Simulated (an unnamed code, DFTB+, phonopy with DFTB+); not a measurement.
# SrAl2 (Fd-3m): cheap methods against DFT phonons

Wanted: phonons of SrAl2 (Fd-3m) from tight binding beside DFT, with their cost.

Main program and level: unnamed code; DFT PBEsol, scalar-relativistic, plane waves, PAW (first level).

**1. The structure**

Symmetry: Fd-3m, No. 227, cubic system. The conventional cell has a = 8.257 Å, b = 8.257 Å, c = 8.257 Å, α = 90.00°, β = 90.00°, γ = 90.00°. Sr has 12 Al at 3.42 Å and 4 Sr at 3.58 Å nearest. Al has 6 Al at 2.92 Å and 6 Sr at 3.42 Å nearest. Farther neighbours are not listed.

As a file:

```cif
data_structure
_symmetry_space_group_name_H-M 'Fd-3m:1'
_symmetry_Int_Tables_number 227
_cell_length_a 8.2575
_cell_length_b 8.2575
_cell_length_c 8.2575
_cell_angle_alpha 90.000
_cell_angle_beta 90.000
_cell_angle_gamma 90.000
_cell_volume 563.05
loop_
_atom_site_label
_atom_site_type_symbol
_atom_site_symmetry_multiplicity
_atom_site_Wyckoff_symbol
_atom_site_fract_x
_atom_site_fract_y
_atom_site_fract_z
_atom_site_occupancy
Sr1 Sr 8 b 0.00000 0.50000 0.00000 1
Al1 Al 16 c 0.62500 0.12500 0.62500 1
```

**2. A first look**

A cheap run with smearing and empty bands tells whether the crystal has a gap, which sets the smearing width and the k meshes later on.

input.yaml

```yaml
crystal:
  lattice:
    - [-4.12874697, 0.0, 4.12874697]
    - [0.0, 4.12874697, 4.12874697]
    - [-4.12874697, 4.12874697, 0.0]
  atoms:
    - { symbol: Sr, position: [0.5, 0.5, 0.5] }
    - { symbol: Sr, position: [0.25, 0.25, 0.25] }
    - { symbol: Al, position: [0.875, 0.375, 0.875] }
    - { symbol: Al, position: [0.875, 0.875, 0.875] }
    - { symbol: Al, position: [0.875, 0.875, 0.375] }
    - { symbol: Al, position: [0.375, 0.875, 0.875] }
kpoints:
  mp_grid: { grid: [4, 4, 4] }
hamiltonian:
  xc: pbesol
scf:
  occupations: { method: gaussian, width: 0.1 }
output:
  forces: true
  stress: true
  eigenvalues: true
```

The run is started by

```console
dft run input.yaml --threads 2 --pin off --max-ram 5120MiB --backend cpu --events-out ev --progress --plain --runs-dir out
```

Numbers of over 12 decimals in the logs are rounded to 6 here.

Log:

```text
Engine: dft, x86_64-unknown-linux-gnu
Pseudopotentials: kind: paw
Pseudopotential: Sr, paw, valence charge 10, recommended cutoff 420 eV (normal), Sr.paw
Pseudopotential: Al, paw, valence charge 3, recommended cutoff 420 eV (normal), Al.paw
Functional definition: PBEsol
  exchange = pbesol_x
  correlation = pbesol_c
Crystal: 6 atoms, lattice volume = 140.762 Å³
Basis set: ecut = 420 eV, 2733 PW (Γ), exchange–correlation on 80×80×80 points (8 copies of the dense FFT grid, shifted against one another)
Bands: 22, of which v1, the nominal top of the filled ones, is band 16 counted from 1 (15 counted from 0)
Symmetry: 48 space group operations
Space group: Fd-3m (ITA 227), of the structure as read, at distance tolerance 5.2e-5 Å
k-points: 8 of 64
Non-local potential: Sr, projectors of the file, l = 0: 3, l = 1: 2, l = 2: 2
Non-local potential: Al, projectors of the file, l = 0: 2, l = 1: 2, l = 2: 1
[...]
atom   1  Sr     0.00000000     0.00000000     0.00000000
  atom   2  Sr     0.00000000     0.00000000    -0.00000000
  atom   3  Al    -0.00000000    -0.00000000    -0.00000000
  atom   4  Al    -0.00000000    -0.00000000    -0.00000000
  atom   5  Al    -0.00000000    -0.00000000    -0.00000000
  atom   6  Al    -0.00000000    -0.00000000    -0.00000000
  max |Σ_I F_I| component: 3.70e-17 eV/Å
--- Stress (GPa, compression-positive) ---
       -1.288546      -0.000000      -0.000000
        0.000000      -1.288546       0.000000
        0.000000       0.000000      -1.288546
  P = ⅓ Tr σ = -1.2885 GPa (-12.885 kbar)
--- Band table (eV; the first three rows and the last of 8) ---
  k-point 0: bands = [... 12 lower, 4.9735, 5.7065, 5.7065, 5.7065, 6.1838, 6.1838, 8.6579, 10.7568, ... 2 higher]
  k-point 1: bands = [... 12 lower, 4.8595, 6.0398, 6.0398, 7.1233, 7.1233, 7.2793, 9.4780, 9.9955, ... 2 higher]
  k-point 2: bands = [... 12 lower, 4.7059, 6.3193, 6.3193, 8.1793, 8.1793, 8.2726, 9.6378, 9.6378, ... 2 higher]
  k-point 7: bands = [... 12 lower, 6.3881, 6.3881, 6.6292, 6.6292, 8.6191, 8.6191, 9.8231, 9.8231, ... 2 higher]
[key lines of the parts left out:]
SCF converged after 6 iterations
Free energy (F): -9084.306092 eV
Fermi energy:    7.193312 eV
```

It took 0.38 s on 2 threads of AMD EPYC 9R45, shared host; peak memory 0.41 GiB; 0.66 s of CPU time.

Numbers from this step:

| Property | Result |
| --- | --- |
| pressure | -1.289 GPa |
| volume per atom | 23.46 Å³ |
| gap on the k-mesh | 0 eV |

No gap opens on this mesh, so smearing is kept; the start stands at -1.3 GPa.

**3. Relaxing the cell and atoms**

Harmonic phonons need atoms free of forces, and the cell at zero pressure is wanted, so the reference level first brings cell and atoms to rest.

Changes to input.yaml since step 2:

```diff
@@ -13,3 +13,3 @@
 kpoints:
-  mp_grid: { grid: [4, 4, 4] }
+  mp_grid: { grid: [8, 8, 8] }
 hamiltonian:
@@ -22 +22,6 @@
   eigenvalues: true
+relax:
+  adjacent_minimum: "off"
+  f_tol: 0.005
+  max_steps: 80
+  cell: { stress_tol: 0.05 }
```

Log:

```text
[...]
Crystal: 6 atoms, lattice volume = 140.762 Å³
Basis set: ecut = 420 eV, 2733 PW (Γ), exchange–correlation on 80×80×80 points (8 copies of the dense FFT grid, shifted against one another)
Bands: 22, of which v1, the nominal top of the filled ones, is band 16 counted from 1 (15 counted from 0)
Symmetry: 48 space group operations
[...]
k-points: 29 of 512
[...]
SCF iter   1: F=—  HF=-9084.275293 eV  |F-HF|=—  |Δ(HF+E_count)|=         —  Δρ=1.83e-3  dr2=3.74e-3  ethr=1.77e-3  ⟨swp⟩=10.9  Hψ=4661  notcnv=0
[...]
SCF iter   6: F=-9084.274824 eV  HF=-9084.274824 eV  |F-HF|=1.58e-8  |Δ(HF+E_count)|=   6.47e-8  Δρ=3.40e-6  dr2=2.17e-8  ethr=3.13e-10  ⟨swp⟩=9.0  Hψ=3187  notcnv=0
SCF 1 converged in 6 iterations: F = -9084.274824 eV  dr2 = 2.17e-8
[...]
relax step   1: F+E_penalty+E_count = -9084.27482400 eV  Δ(F+E_penalty+E_count) = +0.000e0 eV  max|allowed force component| = 3.084e-17 eV/Å  Δτ_max = 0.0000 Å  P = -1.089 GPa  Ω = 140.762 Å³  (6 SCF iters, dr2 threshold 1.00e-7 eV, accepted)
[...]
relax step   2: F+E_penalty+E_count = -9084.28584195 eV  Δ(F+E_penalty+E_count) = -1.102e-2 eV  max|allowed force component| = 5.551e-17 eV/Å  Δτ_max = 0.0000 Å  P = +0.155 GPa  Ω = 137.289 Å³  energy of the carried Pulay correction = +6.153e-4 eV  (4 SCF iters, dr2 threshold 6.00e-7 eV, accepted)
[...]
relax step   4: F+E_penalty+E_count = -9084.28546432 eV  Δ(F+E_penalty+E_count) = +4.994e-4 eV  max|allowed force component| = 2.776e-17 eV/Å  Δτ_max = 0.0000 Å  P = -0.011 GPa  Ω = 137.712 Å³  stress off target by 1.09e-2 GPa  SCF on the basis re-selected at this cell (its energy is not comparable with the rows above)  (5 SCF iters)
basis re-selected at this cell: Δ(F+E_penalty+E_count) = +4.994e-4 eV, ΔP = -0.006 GPa vs the last step (what re-selecting the basis moved, of the pressure what is left beyond the Pulay correction that the steps carried, after the strain that the cell walked since its last selection, with what the two solves' SCF thresholds leave and, on support functions, any second-order correction that the steps lacked; it is no m [...]
SCF converged after 5 iterations
Free energy (F): -9084.285464 eV
[...]
Internal energy: -9084.273038 eV  (E = F + TS)
E sigma→0 (E₀):  -9084.279251 eV
Entropy (-TS):   -0.012427 eV (-2.071 meV/atom)
Fermi energy:    7.668680 eV
[...]
--- Stress (GPa, compression-positive) ---
       -0.010935       0.000000      -0.000000
        0.000000      -0.010935      -0.000000
        0.000000      -0.000000      -0.010935
  P = ⅓ Tr σ = -0.0109 GPa (-0.109 kbar)
--- Band table (eV; the first three rows and the last of 29) ---
  k-point 0: bands = [... 12 lower, 5.1923, 5.8955, 5.8955, 5.8955, 6.3527, 6.3527, 8.9130, 11.0401, ... 2 higher]
  k-point 1: bands = [... 12 lower, 5.2539, 6.0312, 6.0312, 6.3781, 6.6601, 6.6601, 9.3268, 10.6201, ... 2 higher]
  k-point 2: bands = [... 12 lower, 5.0382, 6.2290, 6.2290, 7.3313, 7.3313, 7.5021, 9.7245, 10.2610, ... 2 higher]
  k-point 28: bands = [... 12 lower, 6.5797, 6.5797, 6.8367, 6.8367, 8.8272, 8.8272, 10.0439, 10.0439, ... 2 higher]
--- Relaxed structure (3 steps of the walk, 3 accepted, 1 SCFs on fresh bases) ---
  F+E_penalty+E_count = -9084.28546432 eV   max|allowed force component| = 2.776e-17 eV/Å   (the final SCF, on the basis selected at the relaxed cell)
  cell:  # Å, volume = 137.7124 Å³
    - [-4.098715, 0, 4.098715]
    - [0, 4.098715, 4.098715]
    - [-4.098715, 4.098715, 0]
  atoms:
    - { symbol: Sr, position: [0.500000, 0.500000, 0.500000] }
    - { symbol: Sr, position: [0.250000, 0.250000, 0.250000] }
    - { symbol: Al, position: [0.875, 0.375, 0.875] }
    - { symbol: Al, position: [0.875, 0.875, 0.875] }
    - { symbol: Al, position: [0.875, 0.875, 0.375] }
    - { symbol: Al, position: [0.375, 0.875, 0.875] }
```

It took 3.2 s on 2 threads; peak memory 0.49 GiB; 6.2 s of CPU time.

Step by step:

| step | energy less that of the first step (eV) | largest force component (eV/Å) | pressure (GPa) | volume (Å³) |
| --- | --- | --- | --- | --- |
| 1 | 0.0000 | 0.0000 | -1.09 | 140.76 |
| 2 | -0.0110 | 0.0000 | 0.16 | 137.29 |
| 3 | -0.0111 | 0.0000 | -0.01 | 137.71 |
| 4* | -0.0106 | 0.0000 | -0.01 | 137.71 |

Relaxation steps marked * repeat the geometry before them on a plane-wave basis chosen anew for their cell, so energy and pressure can jump there.

The run keeps the 48 symmetry operations that it works with, so distortions that break them were not tested.

```
conventional cell, symmetrised  before  after  change
                         a (Å)   8.257  8.197  -0.7 %
                         b (Å)   8.257  8.197  -0.7 %
                         c (Å)   8.257  8.197  -0.7 %
              volume (Å³/atom)   23.46  22.95  -2.2 %
```

The relaxed structure:

```xyz
6
Lattice="-4.0987 0.0000 4.0987 0.0000 4.0987 4.0987 -4.0987 4.0987 0.0000" Properties=species:S:1:pos:R:3 pbc="T T T"
Sr   -4.0987    4.0987    4.0987
Sr   -2.0494    2.0494    2.0494
Al   -7.1728    5.1234    5.1234
Al   -7.1728    7.1728    7.1728
Al   -5.1234    5.1234    7.1728
Al   -5.1234    7.1728    5.1234
```

Worked out from the results:

* pressure: -0.01094 GPa
* volume per atom: 22.95 Å³

**4. Tight relaxation**

Linear response wants forces and stress near zero, so the relaxation is tightened. Mesh or smearing change with it, which can move the cell a little.

Changes to input.yaml since step 3:

```diff
@@ -2,5 +2,5 @@
   lattice:
-    - [-4.12874697, 0.0, 4.12874697]
-    - [0.0, 4.12874697, 4.12874697]
-    - [-4.12874697, 4.12874697, 0.0]
+    - [-4.0987146506, 0.0, 4.0987146506]
+    - [0.0, 4.0987146506, 4.0987146506]
+    - [-4.0987146506, 4.0987146506, 0.0]
   atoms:
@@ -17,3 +17,3 @@
 scf:
-  occupations: { method: gaussian, width: 0.1 }
+  occupations: { method: methfessel_paxton, width: 0.15 }
 output:
@@ -24,4 +24,4 @@
   adjacent_minimum: "off"
-  f_tol: 0.005
-  max_steps: 80
-  cell: { stress_tol: 0.05 }
+  f_tol: 0.001
+  max_steps: 60
+  cell: { stress_tol: 0.01 }
```

Log:

```text
[...]
Crystal: 6 atoms, lattice volume = 137.712 Å³
Basis set: ecut = 420 eV, 2733 PW (Γ), exchange–correlation on 80×80×80 points (8 copies of the dense FFT grid, shifted against one another)
Bands: 22, of which v1, the nominal top of the filled ones, is band 16 counted from 1 (15 counted from 0)
Symmetry: 48 space group operations
[...]
k-points: 29 of 512
[...]
SCF iter   1: F=—  HF=-9084.280006 eV  |F-HF|=—  |Δ(HF+E_count)|=         —  Δρ=1.94e-3  dr2=4.46e-3  ethr=1.77e-3  ⟨swp⟩=10.7  Hψ=4643  notcnv=0
[...]
SCF iter   6: F=-9084.278282 eV  HF=-9084.278283 eV  |F-HF|=1.78e-8  |Δ(HF+E_count)|=   7.18e-8  S|Δr|=    0.00e0  Δρ=3.20e-6  dr2=2.28e-8  ethr=3.13e-10  ⟨swp⟩=8.6  Hψ=3319  notcnv=0
SCF 1 converged in 6 iterations: F = -9084.278282 eV  dr2 = 2.28e-8
[...]
relax step   1: F+E_penalty+E_count = -9084.27828250 eV  Δ(F+E_penalty+E_count) = +0.000e0 eV  max|allowed force component| = 1.542e-17 eV/Å  Δτ_max = 0.0000 Å  P = -0.014 GPa  Ω = 137.712 Å³  (6 SCF iters, dr2 threshold 1.00e-7 eV, accepted)
[...]
relax step   2: F+E_penalty+E_count = -9084.27829241 eV  Δ(F+E_penalty+E_count) = -9.914e-6 eV  max|allowed force component| = 9.098e-17 eV/Å  Δτ_max = 0.0000 Å  P = +0.002 GPa  Ω = 137.668 Å³  energy of the carried Pulay correction = +8.268e-6 eV  (3 SCF iters, dr2 threshold 5.06e-10 eV, accepted)
[...]
relax step   3: F+E_penalty+E_count = -9084.27828131 eV  Δ(F+E_penalty+E_count) = +1.110e-5 eV  max|allowed force component| = 8.481e-17 eV/Å  Δτ_max = 0.0000 Å  P = +0.002 GPa  Ω = 137.668 Å³  stress off target by 2.27e-3 GPa  SCF on the basis re-selected at this cell (its energy is not comparable with the rows above)  (7 SCF iters)
[...]
SCF converged after 7 iterations
Stability not checked: this state was not tested for a lower state beside it, because cold or Methfessel-Paxton smearing, or corrected tetrahedra, fill the levels in a way that the test cannot read (fill_not_monotonic; see scf.lower_state_search)
Free energy (F): -9084.278281 eV
[...]
Internal energy: -9084.281016 eV  (E = F + TS)
E sigma→0 (E₀):  -9084.278965 eV
Entropy (-TS):   0.002735 eV (0.456 meV/atom)
Fermi energy:    7.660617 eV
[...]
--- Stress (GPa, compression-positive) ---
        0.002268       0.000000      -0.000000
        0.000000       0.002268      -0.000000
       -0.000000      -0.000000       0.002268
  P = ⅓ Tr σ = 0.0023 GPa (0.023 kbar)
--- Band table (eV; the first three rows and the last of 29) ---
  k-point 0: bands = [... 12 lower, 5.1961, 5.8985, 5.8985, 5.8985, 6.3551, 6.3551, 8.9170, 11.0439, ... 2 higher]
  k-point 1: bands = [... 12 lower, 5.2574, 6.0342, 6.0342, 6.3816, 6.6628, 6.6628, 9.3309, 10.6238, ... 2 higher]
  k-point 2: bands = [... 12 lower, 5.0415, 6.2320, 6.2320, 7.3344, 7.3344, 7.5059, 9.7279, 10.2652, ... 2 higher]
  k-point 28: bands = [... 12 lower, 6.5825, 6.5825, 6.8403, 6.8403, 8.8303, 8.8303, 10.0465, 10.0465, ... 2 higher]
--- Relaxed structure (2 steps of the walk, 2 accepted, 1 SCFs on fresh bases) ---
[...]
cell:  # Å, volume = 137.6683 Å³
    - [-4.098277, 0, 4.098277]
    - [0, 4.098277, 4.098277]
    - [-4.098277, 4.098277, 0]
  atoms:
    - { symbol: Sr, position: [0.5, 0.5, 0.5] }
    - { symbol: Sr, position: [0.25, 0.25, 0.25] }
    - { symbol: Al, position: [0.875000, 0.375000, 0.875] }
    - { symbol: Al, position: [0.875000, 0.875000, 0.875000] }
    - { symbol: Al, position: [0.875000, 0.875000, 0.375000] }
    - { symbol: Al, position: [0.375000, 0.875000, 0.875] }
```

The job ended after 2.5 s (2 threads; peak memory 0.5 GiB; 4.8 s of CPU time).

Little changed from the start: no atom moved by 0.005 Å and no cell edge by 0.1 %.

Worked out from the results:

```yaml
pressure: 0.002268 GPa
volume_per_atom: 22.94 Å³
```

The pressure is down to 0.002 GPa, small enough for phonons.

[end of part 1 of 3]

[Host names and launcher messages were left out of these logs when they were recorded.]

[Logs are printed without paths, hosts, clocks, repeated set-up lines and the standing remarks that a program may print on its own settings, such as how far it seeks lower states.]

[Hosts, paths, dates, database ids (printed as entryN), source tags and the programs' standing remarks are cut or masked in the printed files.]
